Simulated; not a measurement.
**Monolayer T-TaS2, strain +3 %: surface electronic structure**

Aim: the bands that angle-resolved photoemission would see on monolayer T-TaS2, strain +3 %, and the vacuum level. The plain 1×1 cell leaves out the charge-density wave that the real sheet forms. Spin–orbit coupling is left out of the bands unless a step names it.

Program: an electronic-structure code. Level of theory: DFT, PBEsol, plane-wave PAW, scalar-relativistic; PAW set soft_1. Results are calculated unless marked as measured.

### 1. The structure

The cell holds 3 atoms: 2 S and 1 Ta. Its edges and angles: a = 3.450 Å, b = 3.451 Å, c = 17.930 Å, α = 90.0°, β = 90.0°, γ = 120.0°. It derives from TaS2. How the cell was made: sheets cut from a layered crystal; 1 sheet; biaxial strain (%): 3. Regions: L1, 1 atom (1 S); L2, 1 atom (1 Ta); L3, 1 atom (1 S). Vacuum lies along c.

Coordinates:

```cif
data_structure
_symmetry_space_group_name_H-M 'P 1'
_symmetry_Int_Tables_number 1
_cell_length_a 3.4505
_cell_length_b 3.4505
_cell_length_c 17.9300
_cell_angle_alpha 90.000
_cell_angle_beta 90.000
_cell_angle_gamma 120.000
_cell_volume 184.87
loop_
_atom_site_label
_atom_site_type_symbol
_atom_site_fract_x
_atom_site_fract_y
_atom_site_fract_z
_atom_site_occupancy
S1 S 0.33333 0.66667 0.58171 1
Ta2 Ta 0.00000 0.00000 0.50000 1
S3 S 0.66667 0.33333 0.41829 1
```

### 2. Relaxing the atoms

Levels and vacuum steps follow bond lengths, so the atoms are relaxed first. A dispersion term is on.

Input file input.yaml:

```yaml
crystal:
  lattice:
    - [3.4505, 0.0, 0.0]
    - [-1.72525, 2.9882206561, 0.0]
    - [0.0, 0.0, 17.93]
  atoms:
    - { symbol: S, position: [0.333333333, 0.666666667, 0.581706637] }
    - { symbol: Ta, position: [0.0, 0.0, 0.5], spin: -0.6 }
    - { symbol: S, position: [0.666666667, 0.333333333, 0.418293363] }
magnetization:
  spin_polarized: true
kpoints:
  mp_grid: { grid: [6, 6, 1] }
scf:
  occupations: { method: fermi_dirac, width: 0.02 }
  n_extra_bands: 8
hamiltonian:
  xc: pbesol
  pseudopotentials: { kind: paw, paw: { folder: soft_1 }, xc_functional: pbe }
  dispersion: d3bj
output:
  forces: true
  write_potential: true
  volumetric_format: []
relax:
  f_tol: 0.03
  max_steps: 45
```

Command:

```bash
$ dft run input.yaml --threads 4 --pin off --max-ram 11264MiB --backend cpu --events-out ev --progress --plain --runs-dir out
```

Numbers of over 12 decimals in the logs are rounded to 6 here.

The program printed:

```text
scf.n_extra_bands = 8 over 13 filled bands (N_el = 25.0): the run solves 21 bands
Engine: dft, aarch64-unknown-linux-gnu
Pseudopotentials: kind: paw
Pseudopotential: S, paw, valence charge 6, recommended cutoff 420 eV (normal), soft_1/S.paw
Pseudopotential: Ta, paw, valence charge 13, recommended cutoff 420 eV (normal), soft_1/Ta.paw
Functional definition: PBEsol
  exchange = pbesol_x
  correlation = pbesol_c
Crystal: 3 atoms, lattice volume = 184.874 Å³
Basis set: ecut = 420 eV, 3563 PW (Γ), exchange–correlation on 48×48×240 points (8 copies of the dense FFT grid, shifted against one another)
Bands: 21, of which v1, the nominal top of the filled ones, is band 13 counted from 1 (12 counted from 0)
Symmetry: 12 space group operations
Space group: P-3m1 (ITA 164), of the structure as read, at distance tolerance 5.7e-5 Å
Magnetic group: BNS 164.85 (UNI 1315), of the structure as read, at distance tolerance 5.7e-5 Å
k-points: 7 of 36
Non-local potential: S, projectors of the file, l = 0: 2, l = 1: 2, l = 2: 1
Non-local potential: Ta, projectors of the file, l = 0: 3, l = 1: 2, l = 2: 2, l = 3: 1
PAW form: soft (Blöchl's): semilocal exchange-correlation on the pseudo side does not see the compensation charge
PAW frozen core: S, regenerated for the run's functional, and the local potential with it (the file was generated under x = pbe(κ = 0.804, μ = 0.219515), c = pbe(β = 0.066725))
PAW frozen core: Ta, regenerated for the run's functional, and the local potential with it (the file was generated under x = pbe(κ = 0.804, μ = 0.219515), c = pbe(β = 0.066725))
PAW one-centre angular grid: S, 110 points (default); XC on 64 Gauss nodes
PAW one-centre angular grid: Ta, 590 points (default); XC on 64 Gauss nodes
Initial density: superposition of atomic densities (neutral atoms: chi_scale 0, normalization atom)
Starting moments: Σ|m| = 0.6 μB on 1 of 3 sites
Initial wavefunctions: pseudopotential atomic-orbital guess
Functional: x = pbesol(κ = 0.804, μ = 0.123457), c = pbesol(β = 0.046)
SCF iter   1: F=—  HF=-11581.567568 eV  |F-HF|=—  |Δ(HF+E_count)|=         —  Δρ=1.41e-2 (↑1.30e-2 ↓1.41e-2)  dr2=1.77e0  dr2_m=7.86e-3  M=-0.476 μB ∫|m|=0.490 μB  β_m=0.30  ethr=3.10e-3  ⟨swp⟩=10.6  Hψ=2174  notcnv=0
Mixer restart at iter 1: flushing history
preconditioner: auto → none  [insulator: Δε(μ)=0.078 eV  Ē_g=10.948 eV  σ=0.020 eV  W_gap=0.72  n_scr=10 (ndim 8)  ℏωp=11.3 eV  f_vac=0.629  D(μ)=3.26/eV (n_scr^D=10)  ε∞_Penn≈2.1]
SCF iter   2: F=—  HF=-11581.030531 eV  |F-HF|=—  |Δ(HF+E_count)|=   5.37e-1  Δρ=7.22e-3 (↑6.81e-3 ↓7.22e-3)  dr2=3.15e-1  dr2_m=6.15e-3  M=-0.366 μB ∫|m|=0.393 μB  β_m=0.38  ethr=3.10e-3  ⟨swp⟩=3.1  Hψ=618  notcnv=0  defer=32
preconditioner: auto → LDOS  [metal: Δε(μ)=0.018 eV  Ē_g=10.657 eV  σ=0.020 eV  W_gap=0.22  n_scr=10 (ndim 8)  ℏωp=11.3 eV  f_vac=0.634  D(μ)=6.04/eV (n_scr^D=54)]
spin=Collinear: LDOS preconditioning applied to the charge; magnetization (m = ρ↑ − ρ↓) channel mixes plain (no charge-response kernel on spin).
SCF iter   3: F=—  HF=-11580.942304 eV  |F-HF|=—  |Δ(HF+E_count)|=   8.82e-2  Δρ=3.63e-3 (↑3.63e-3 ↓3.60e-3)  dr2=5.54e-2  dr2_m=4.91e-3  M=-0.248 μB ∫|m|=0.300 μB  β_m=0.57  ethr=1.26e-3  ⟨swp⟩=2.6  Hψ=486  notcnv=0  defer=39
SCF iter   4: F=—  HF=-11580.981123 eV  |F-HF|=—  |Δ(HF+E_count)|=         —  Δρ=2.55e-3 (↑2.22e-3 ↓2.55e-3)  dr2=6.15e-3  dr2_m=8.44e-3  M=-0.052 μB ∫|m|=0.083 μB  β_m=0.57  ethr=2.22e-4  ⟨swp⟩=3.4  Hψ=510  notcnv=0  defer=39
SCF iter   5: F=—  HF=-11580.979244 eV  |F-HF|=—  |Δ(HF+E_count)|=   1.88e-3  Δρ=1.03e-3 (↑1.01e-3 ↓1.03e-3)  dr2=5.28e-4  dr2_m=1.62e-3  M=-0.042 μB ∫|m|=0.058 μB  β_m=0.78  ethr=2.46e-5  ⟨swp⟩=2.6  Hψ=561  notcnv=0  defer=42
SCF iter   6: F=—  HF=-11580.979885 eV  |F-HF|=—  |Δ(HF+E_count)|=   6.41e-4  Δρ=2.90e-4 (↑2.90e-4 ↓2.18e-4)  dr2=5.26e-5  dr2_m=1.03e-4  M=-0.021 μB ∫|m|=0.024 μB  β_m=0.79  ethr=2.11e-6  ⟨swp⟩=2.6  Hψ=620  notcnv=0  defer=42
SCF iter   7: F=—  HF=-11580.979943 eV  |F-HF|=—  |Δ(HF+E_count)|=   5.81e-5  Δρ=9.36e-5 (↑9.36e-5 ↓9.03e-5)  dr2=4.19e-7  dr2_m=1.41e-5  M=-0.010 μB ∫|m|=0.010 μB  β_m=0.90  ethr=2.10e-7  ⟨swp⟩=2.6  Hψ=541  notcnv=0  defer=42
SCF iter   8: F=—  HF=-11580.979960 eV  |F-HF|=—  |Δ(HF+E_count)|=   1.65e-5  Δρ=3.21e-5 (↑3.21e-5 ↓2.64e-5)  dr2=7.67e-7  dr2_m=1.33e-6  M=-0.003 μB ∫|m|=0.003 μB  β_m=0.95  ethr=1.68e-9  ⟨swp⟩=4.1  Hψ=748  notcnv=0  defer=42
SCF iter   9: F=—  HF=-11580.979961 eV  |F-HF|=—  |Δ(HF+E_count)|=   1.82e-6  Δρ=5.26e-6 (↑5.26e-6 ↓5.11e-6)  dr2=2.32e-8  dr2_m=4.07e-8  M=-0.000 μB ∫|m|=0.000 μB  β_m=0.96  ethr=1.68e-9  ⟨swp⟩=2.6  Hψ=522  notcnv=0  defer=42
SCF iter  10: F=-11580.979961 eV  HF=-11580.979961 eV  |F-HF|=1.38e-8  |Δ(HF+E_count)|=   3.03e-8  Δρ=1.65e-6 (↑1.57e-6 ↓1.65e-6)  dr2=9.57e-10  dr2_m=4.04e-9  M=-0.000 μB ∫|m|=0.000 μB  ethr=9.27e-11  ⟨swp⟩=7.3  Hψ=1854  notcnv=0
WARN: the starting moments were not kept: the SCF closed with an absolute magnetisation of 2.6e-4 μB, where they sum to 0.6 μB in size (1 site). That is at most 0.1 of that sum. Measured as dr2_m measures the in/out step, that magnetisation stands 9.1e-9 eV from none, at or under the dr2_threshold of 2.3e-5 eV: it is no larger than a step whose dr2_m would equal this threshold. The system may hold no moment; this SCF [...]
SCF 1 converged in 10 iterations: F = -11580.979961 eV  dr2 = 9.57e-10
  greatest PAW one-centre occupation: 0.999 electrons in one spin orbital (limit 2), on the Ta atom at site 1 (counted from 0), in its partial waves of l = 0
relax step   1: F+E_penalty+E_count = -11580.97996144 eV  Δ(F+E_penalty+E_count) = +0.000e0 eV  max|allowed force component| = 2.298e-2 eV/Å  Δτ_max = 0.0000 Å  (10 SCF iters, dr2 threshold 2.25e-5 eV, accepted)
Initial density: handed on by an earlier stage of this run
Starting moments: Σ|m| = 0.6 μB on 1 of 3 sites; this step starts from the density that it was given
Initial wavefunctions: those handed on with the density
iter 1 solved again at ethr=4.00e-12 eV; its pass at ethr=3.10e-3 eV (dr2=1.00e-9 eV) is discarded
SCF iter   1: F=—  HF=-11580.979961 eV  |F-HF|=—  |Δ(HF+E_count)|=         —  Δρ=2.19e-6 (↑2.13e-6 ↓2.19e-6)  dr2=9.73e-10  dr2_m=7.61e-9  M=-0.000 μB ∫|m|=0.000 μB  β_m=0.65  ethr=4.00e-12  ⟨swp⟩=1.0  Hψ=924  notcnv=0  defer=42
preconditioner: auto → none  [insulator: Δε(μ)=0.259 eV  Ē_g=10.440 eV  σ=0.020 eV  W_gap=0.92  n_scr=10 (ndim 8)  ℏωp=11.3 eV  f_vac=0.641  D(μ)=2.55/eV (n_scr^D=8)  ε∞_Penn≈2.2]
iter 2 did not close the SCF: its close was put off for a magnetic moment that had not settled (scf_convergence_deferred on its scf_iter line)
SCF iter   2: F=-11580.979961 eV  HF=-11580.979961 eV  |F-HF|=2.34e-9  |Δ(HF+E_count)|=   7.92e-9  Δρ=1.07e-6 (↑9.02e-7 ↓1.07e-6)  dr2=1.68e-9  dr2_m=1.55e-9  M=-0.000 μB ∫|m|=0.000 μB  β_m=0.65  ethr=3.89e-12  ⟨swp⟩=6.6  Hψ=1626  notcnv=0
iter 3 did not close the SCF: its close was put off for a magnetic moment that had not settled (scf_convergence_deferred on its scf_iter line)
SCF iter   3: F=-11580.979961 eV  HF=-11580.979961 eV  |F-HF|=5.21e-9  |Δ(HF+E_count)|=   6.43e-9  Δρ=6.52e-7 (↑6.52e-7 ↓5.33e-7)  dr2=6.02e-9  dr2_m=3.16e-10  M=-0.000 μB ∫|m|=0.000 μB  β_m=0.55  ethr=3.89e-12  ⟨swp⟩=6.2  Hψ=1668  notcnv=0
iter 4 did not close the SCF: its close was put off for a magnetic moment that had not settled (scf_convergence_deferred on its scf_iter line)
SCF iter   4: F=-11580.979961 eV  HF=-11580.979961 eV  |F-HF|=9.39e-10  |Δ(HF+E_count)|=   1.14e-9  Δρ=1.72e-7 (↑1.72e-7 ↓1.27e-7)  dr2=2.89e-11  dr2_m=2.84e-11  M=-0.000 μB ∫|m|=0.000 μB  β_m=0.66  ethr=3.89e-12  ⟨swp⟩=6.1  Hψ=1627  notcnv=0
SCF iter   5: F=-11580.979961 eV  HF=-11580.979961 eV  |F-HF|=7.09e-11  |Δ(HF+E_count)|=  8.97e-10  Δρ=7.33e-8 (↑7.33e-8 ↓3.28e-8)  dr2=1.70e-11  dr2_m=3.54e-12  M=-0.000 μB ∫|m|=0.000 μB  ethr=1.00e-12  ⟨swp⟩=5.4  Hψ=1405  notcnv=0
the starting moments were not kept: the SCF closed with an absolute magnetisation of 7.1e-6 μB, where they sum to 0.6 μB in size (1 site). That is at most 0.1 of that sum. Measured as dr2_m measures the in/out step, that magnetisation stands 5.9e-12 eV from none, at or under the dr2_threshold of 1.0e-7 eV: it is no larger than a step whose dr2_m would equal this threshold.
SCF 2 converged in 5 iterations: F = -11580.979961 eV  dr2 = 1.70e-11
relax step   2: F+E_penalty+E_count = -11580.97996145 eV  Δ(F+E_penalty+E_count) = -6.641e-9 eV  max|allowed force component| = 2.297e-2 eV/Å  Δτ_max = 0.0000 Å  (5 SCF iters, accepted)
NSCF: frozen V_eff on 7 k-points
the band table was solved once a step of the walk had ended and its energy, with any forces and stress, was formed, with the checks that follow a solve (2450 applications of the Hamiltonian). They found nothing against the state; the energy, forces and stress were not computed again (output.eigenvalues in the input reference)
WARN: The input density's exchange-correlation potential varies sharply where the density is thin. Do not read a vacuum level from v_tot or v_xc, or from such a field of the output density. On a cell that repeats whose density bears no net charge and no dipole along the vacuum's axis use v_es (v_loc + v_h of the components); under efield.dipole_correction with no amplitude use v_es + v_field, which holds any external [...]
SCF converged after 5 iterations
Magnetization: -0.0000 μB (12.5000 up, 12.5000 down)
Absolute magnetization: 0.0000 μB (∫|ρ↑−ρ↓|, with the PAW one-centre terms)
Spin contamination: 0.0000 ħ² per cell (⟨S²⟩ above its minimum at these occupations)
Per-site moments (μB) at R_I (Å): [(-3.296741649412593e-8, 1.020041), (-2.9088046248984595e-6, 1.020041), (-3.296741650270773e-8, 1.020041)]
Free energy (F): -11580.979961 eV
Harris-Foulkes:  -11580.979961 eV  (|F-HF|=7.09e-11)
Internal energy: -11580.976120 eV  (E = F + TS)
E sigma→0 (E₀):  -11580.978041 eV
Entropy (-TS):   -0.003841 eV (-1.280 meV/atom)
Fermi energy:    -0.067161 eV
--- Per-component energies (eV) ---
  E_band       = -456.826253
  E_kinetic    = 601.632559
  E_local      = -10924.473675  (includes V_loc(G=0)·N_el)
  E_nonlocal   = 60.913351
  E_hartree    = 5163.428740
  E_xc         = -493.828218
  E_vxc        = -397.281695  (∫ρ·V_xc dr)
  E_paw        = -9365.895836  (= ΣΔE_a)
  E_vpaw       = -124.474163  (= ΣTr[D̂ρ^β])
  E_aug_tail   = 0.000102  (compensation charges beyond the density's cutoff)
  E_ewald      = 3377.561281
  E_disp       = -0.652037  (pairwise vdW)
  E_core_change = 0.337612  (= ΣΔE_core)
  E_smearing   = -0.003841  (= −TS)
  E_closure    = -0.000000  (closes the sum)
  Σ components = -11580.979961   (vs F -11580.979961, Δ=0.00e0)
--- Forces (eV/Å), atoms counted from 1 ---
  atom   1  S      0.00000000     0.00000000    -0.02297182
  atom   2  Ta    -0.00000000    -0.00000000     0.00000000
  atom   3  S     -0.00000000    -0.00000000     0.02297182
  max |Σ_I F_I| component: 1.16e-18 eV/Å
--- Band table (eV; the first three rows and the last of 14) ---
  k-point 0 ↑: bands = [... 9 lower, -2.6790, -1.2428, -1.2428, -0.2788, -0.2788, 0.4515, 3.8407, 3.8407, ... 4 higher]
  k-point 1 ↑: bands = [... 9 lower, -3.2092, -2.1639, -2.1279, -0.3360, 0.7379, 1.1083, 3.0253, 3.7347, ... 4 higher]
  k-point 2 ↑: bands = [... 9 lower, -4.1691, -2.6343, -2.5330, -0.9189, 1.5239, 1.8560, 3.9464, 4.0571, ... 4 higher]
  k-point 6 ↓: bands = [... 9 lower, -3.7667, -3.7667, -3.5815, 0.7109, 1.4400, 1.4400, 3.9907, 3.9907, ... 4 higher]
--- Relaxed structure (2 steps of the walk, 2 accepted, 0 SCFs on fresh bases) ---
  F+E_penalty+E_count = -11580.97996145 eV   max|allowed force component| = 2.297e-2 eV/Å
  atoms:
    - { symbol: S, position: [0.333333, 0.666667, 0.581706637] }
    - { symbol: Ta, position: [0.0, 0.0, 0.500000] }
    - { symbol: S, position: [0.666667, 0.333333, 0.418293] }
```

Elapsed: 2.8 s, on 4 threads of Arm Neoverse V1, shared host; peak memory 0.44 GiB; 9.7 s of CPU time.

No atom moved by 0.005 Å in the relaxation.

This step gave:

* free energy: -11580.9800 eV
* energy at zero smearing: -11580.9780 eV
* smearing term TS: 0.003841 eV
* Fermi energy: -0.06716 eV
* symmetry operations: 12
* work function, upper face: 4.911 eV
* work function, lower face: 4.911 eV

No moment survives the cycle: this start ends non-magnetic.

### 3. Bands by layer

The main run: bands along the zone's path, the projected DOS and the planar potential.

Input file input.yaml:

```yaml
crystal:
  lattice:
    - [3.4505000002, 0.0, 0.0]
    - [-1.7252500001, 2.9882206559, 0.0]
    - [0.0, 0.0, 17.93]
  atoms:
    - { symbol: S, position: [0.3333333333, 0.6666666667, 0.581706637] }
    - { symbol: Ta, position: [0.0, 0.0, 0.5], spin: -0.6 }
    - { symbol: S, position: [0.6666666667, 0.3333333333, 0.418293363] }
magnetization:
  spin_polarized: true
kpoints:
  mp_grid: { grid: [12, 12, 1] }
scf:
  occupations: { method: fermi_dirac, width: 0.02 }
  n_extra_bands: 8
hamiltonian:
  xc: pbesol
  pseudopotentials: { kind: paw, paw: { folder: soft_1 }, xc_functional: pbe }
output:
  forces: true
  write_potential: true
  volumetric_format: []
  dos:
    projected: true
    de: 0.05
    e_range: [-30, 12]
    method: { smearing: { sigma: 0.12, scheme: gaussian } }
  eigenstates:
    kpoints:
      - [0.33333333, 0.33333333, 0.0]
      - [0.31666667, 0.31666667, 0.0]
      - [0.3, 0.3, 0.0]
      - [0.28333333, 0.28333333, 0.0]
      - [0.26666667, 0.26666667, 0.0]
      - [0.25, 0.25, 0.0]
      # [... 40 more points ...]
      - [0.36666667, 0.26666667, 0.0]
      - [0.35, 0.3, 0.0]
    e_range: [-8.0, 6.0]
    unfold:
      supercell_matrix: [[1, 0, 0], [0, 1, 0], [0, 0, 1]]
      layers:
        axis: 3
        edges: [0.195204, 0.43872, 0.466537, 0.533463, 0.56128, 0.804796]
```

The program printed:

```text
[...]
Crystal: 3 atoms, lattice volume = 184.874 Å³
Basis set: ecut = 420 eV, 3563 PW (Γ), exchange–correlation on 48×48×240 points (8 copies of the dense FFT grid, shifted against one another)
Bands: 21, of which v1, the nominal top of the filled ones, is band 13 counted from 1 (12 counted from 0)
Symmetry: 12 space group operations
[...]
k-points: 19 of 144
[...]
Starting moments: Σ|m| = 0.6 μB on 1 of 3 sites
[...]
SCF iter   1: F=—  HF=-11580.978548 eV  |F-HF|=—  |Δ(HF+E_count)|=         —  Δρ=1.57e-2 (↑1.21e-2 ↓1.57e-2)  dr2=1.75e0  dr2_m=3.28e-2  M=-0.129 μB ∫|m|=0.153 μB  β_m=0.30  ethr=3.10e-3  ⟨swp⟩=10.9  Hψ=6140  notcnv=0
[...]
SCF iter  13: F=-11580.335735 eV  HF=-11580.335735 eV  |F-HF|=1.82e-12  |Δ(HF+E_count)|=  1.09e-11  Δρ=2.00e-8 (↑9.66e-9 ↓2.00e-8)  dr2=1.29e-12  dr2_m=3.11e-13  M=0.000 μB ∫|m|=0.000 μB  ethr=1.00e-12  ⟨swp⟩=16.8  Hψ=5636  notcnv=0
SCF 1 converged in 13 iterations: F = -11580.335735 eV  dr2 = 1.29e-12
[...]
WARN: The output density's exchange-correlation potential varies sharply where the density is thin. Do not read a vacuum level from v_tot or v_xc, or from such a field of the output density. On a cell that repeats whose density bears no net charge and no dipole along the vacuum's axis use v_es (v_loc + v_h of the components); under efield.dipole_correction with no amplitude use v_es + v_field, which holds any externa [...]
NSCF: frozen V_eff on 48 k-points
SCF converged after 13 iterations
Magnetization: 0.0000 μB (12.5000 up, 12.5000 down)
Absolute magnetization: 0.0000 μB (∫|ρ↑−ρ↓|, with the PAW one-centre terms)
[...]
Per-site moments (μB) at R_I (Å): [(1.8843076963280745e-7, 1.020041), (5.660096299653999e-6, 1.020041), (1.8843076960950017e-7, 1.020041)]
Free energy (F): -11580.335735 eV
[...]
Internal energy: -11580.332372 eV  (E = F + TS)
E sigma→0 (E₀):  -11580.334053 eV
Entropy (-TS):   -0.003363 eV (-1.121 meV/atom)
Fermi energy:    -0.237606 eV
[...]
--- Forces (eV/Å), atoms counted from 1 ---
  atom   1  S      0.00000000    -0.00000000     0.17362845
  atom   2  Ta     0.00000000     0.00000000     0.00000000
  atom   3  S     -0.00000000     0.00000000    -0.17362845
  max |Σ_I F_I| component: 1.45e-19 eV/Å
--- Band table (eV; the first three rows and the last of 38) ---
  k-point 0 ↑: bands = [... 9 lower, -2.6973, -1.2775, -1.2775, -0.3416, -0.3416, 0.4056, 3.7985, 3.7985, ... 4 higher]
  k-point 1 ↑: bands = [... 9 lower, -2.4762, -2.0218, -1.6563, -0.2185, 0.0743, 0.6254, 3.3950, 3.7449, ... 4 higher]
  k-point 2 ↑: bands = [... 9 lower, -3.2506, -2.1849, -2.1704, -0.3906, 0.6824, 1.0624, 2.9830, 3.6899, ... 4 higher]
  k-point 18 ↓: bands = [... 9 lower, -3.7920, -3.7920, -3.6167, 0.6501, 1.3881, 1.3881, 3.9424, 3.9424, ... 4 higher]
```

Elapsed: 7.8 s, on 4 threads; peak memory 0.52 GiB; 29 s of CPU time.

In the SCF lines HF is the Harris–Foulkes energy and dr2 the Hartree energy of the density residual, in eV; the loop may stop once dr2 is under the threshold and the program's other checks hold. Hψ counts applications of the Hamiltonian.

This step gave:

```yaml
free_energy: -11580.3357 eV
energy_at_zero_smearing: -11580.3341 eV
smearing_term_ts: 0.003363 eV
fermi_energy: -0.2376 eV
zero_of_energy: Fermi level
share_of_occupied_states_in_no_projected_shell: 0.011 of the occupied states in the window
dos_at_the_fermi_level: 1.603 states/eV/cell
work_function_upper_face: 5.097 eV
work_function_lower_face: 5.097 eV
```

A(k,E), total, spin up over k along the path and E. Zero: Fermi level.

Ten even steps from '0' (0.04 eV⁻¹) to '9' (3.00 eV⁻¹), each cell a mean:
```
531001322358996444463211233235
123332366542224434410000011211
000122211100000122100011100000
012333210000000000123455543110
653211232100000013565443446766
444421113421012455421000001134
344555444444445531000000000233
000123445677676421000000013200
000000001113542233321100131000
000000000014741101123333300000
000000111256355321100111000000
000013335772126776643233100000
001332134423332422356555642100
454212444100000131111222355454
987677542111111134322322236789
124764344457775445667777776521
244224533432123433454444443442
965567764210001135532211112469
344431112333233321133100001243
000000000011111000002322233210
000000000000000000000022210000
000000000000000000000000000000
```
Columns: k along the path (Å⁻¹) from 0 to 2.87; rows upwards: E (eV) from -7.7 to 4.22.

A(k,E), total, spin dn over k along the path and E. Zero: Fermi level.

Values in eV⁻¹, 12 rows by 16 columns, each cell a mean:
```
1.05 0.77 0.57 1.10 1.42 1.64 1.93 1.79 1.30 1.30 1.19 0.47 0.41 0.75 0.87 1.06
0.24 0.49 0.90 0.78 0.51 0.34 0.21 0.26 0.59 0.53 0.34 0.63 0.82 0.63 0.34 0.23
1.56 1.13 0.70 0.79 0.83 0.33 0.18 0.22 0.59 1.30 1.48 1.22 1.04 1.23 1.54 1.60
1.04 1.31 1.44 1.28 1.31 1.49 1.10 1.34 1.37 0.60 0.23 0.15 0.14 0.18 0.62 1.00
0.14 0.17 0.31 0.58 0.73 1.13 1.79 1.43 0.94 0.82 0.56 0.35 0.31 0.73 0.46 0.14
0.09 0.10 0.14 0.27 0.41 0.96 1.68 1.43 0.63 0.45 0.56 0.74 0.77 0.28 0.11 0.09
0.19 0.37 0.82 0.91 1.50 1.75 0.94 1.28 1.71 1.55 1.56 1.29 1.20 0.75 0.30 0.19
2.03 1.45 1.09 1.45 1.07 0.35 0.35 0.32 0.73 0.62 0.52 0.82 0.88 1.37 1.71 2.03
0.87 1.79 1.81 1.27 1.12 1.43 1.58 1.54 1.22 1.53 1.70 1.76 1.95 1.82 1.72 0.89
2.12 1.41 1.59 1.71 1.43 0.64 0.34 0.43 1.09 1.53 1.27 0.84 0.66 0.78 1.04 2.05
0.45 0.64 0.33 0.18 0.27 0.64 0.77 0.73 0.44 0.23 0.54 0.79 0.59 0.71 0.84 0.50
0.07 0.08 0.06 0.05 0.06 0.07 0.08 0.07 0.06 0.06 0.07 0.17 0.39 0.27 0.12 0.08
```
Columns: k along the path (Å⁻¹) from 0 to 2.87; rows upwards: E (eV) from -7.7 to 4.22.

[end of part 1 of 3]

[Logs are printed without paths, hosts, clocks, repeated set-up lines and the standing remarks that a program may print on its own settings, such as how far it seeks lower states.]

[Hosts, paths, dates, database ids (printed as entryN), source tags and the programs' standing remarks are cut or masked in the printed files.]

[Maps of the electrostatic potential energy from the program leave out the sawtooth potential of an applied field or a dipole correction, so their vacuum need not be flat; work functions include it.]
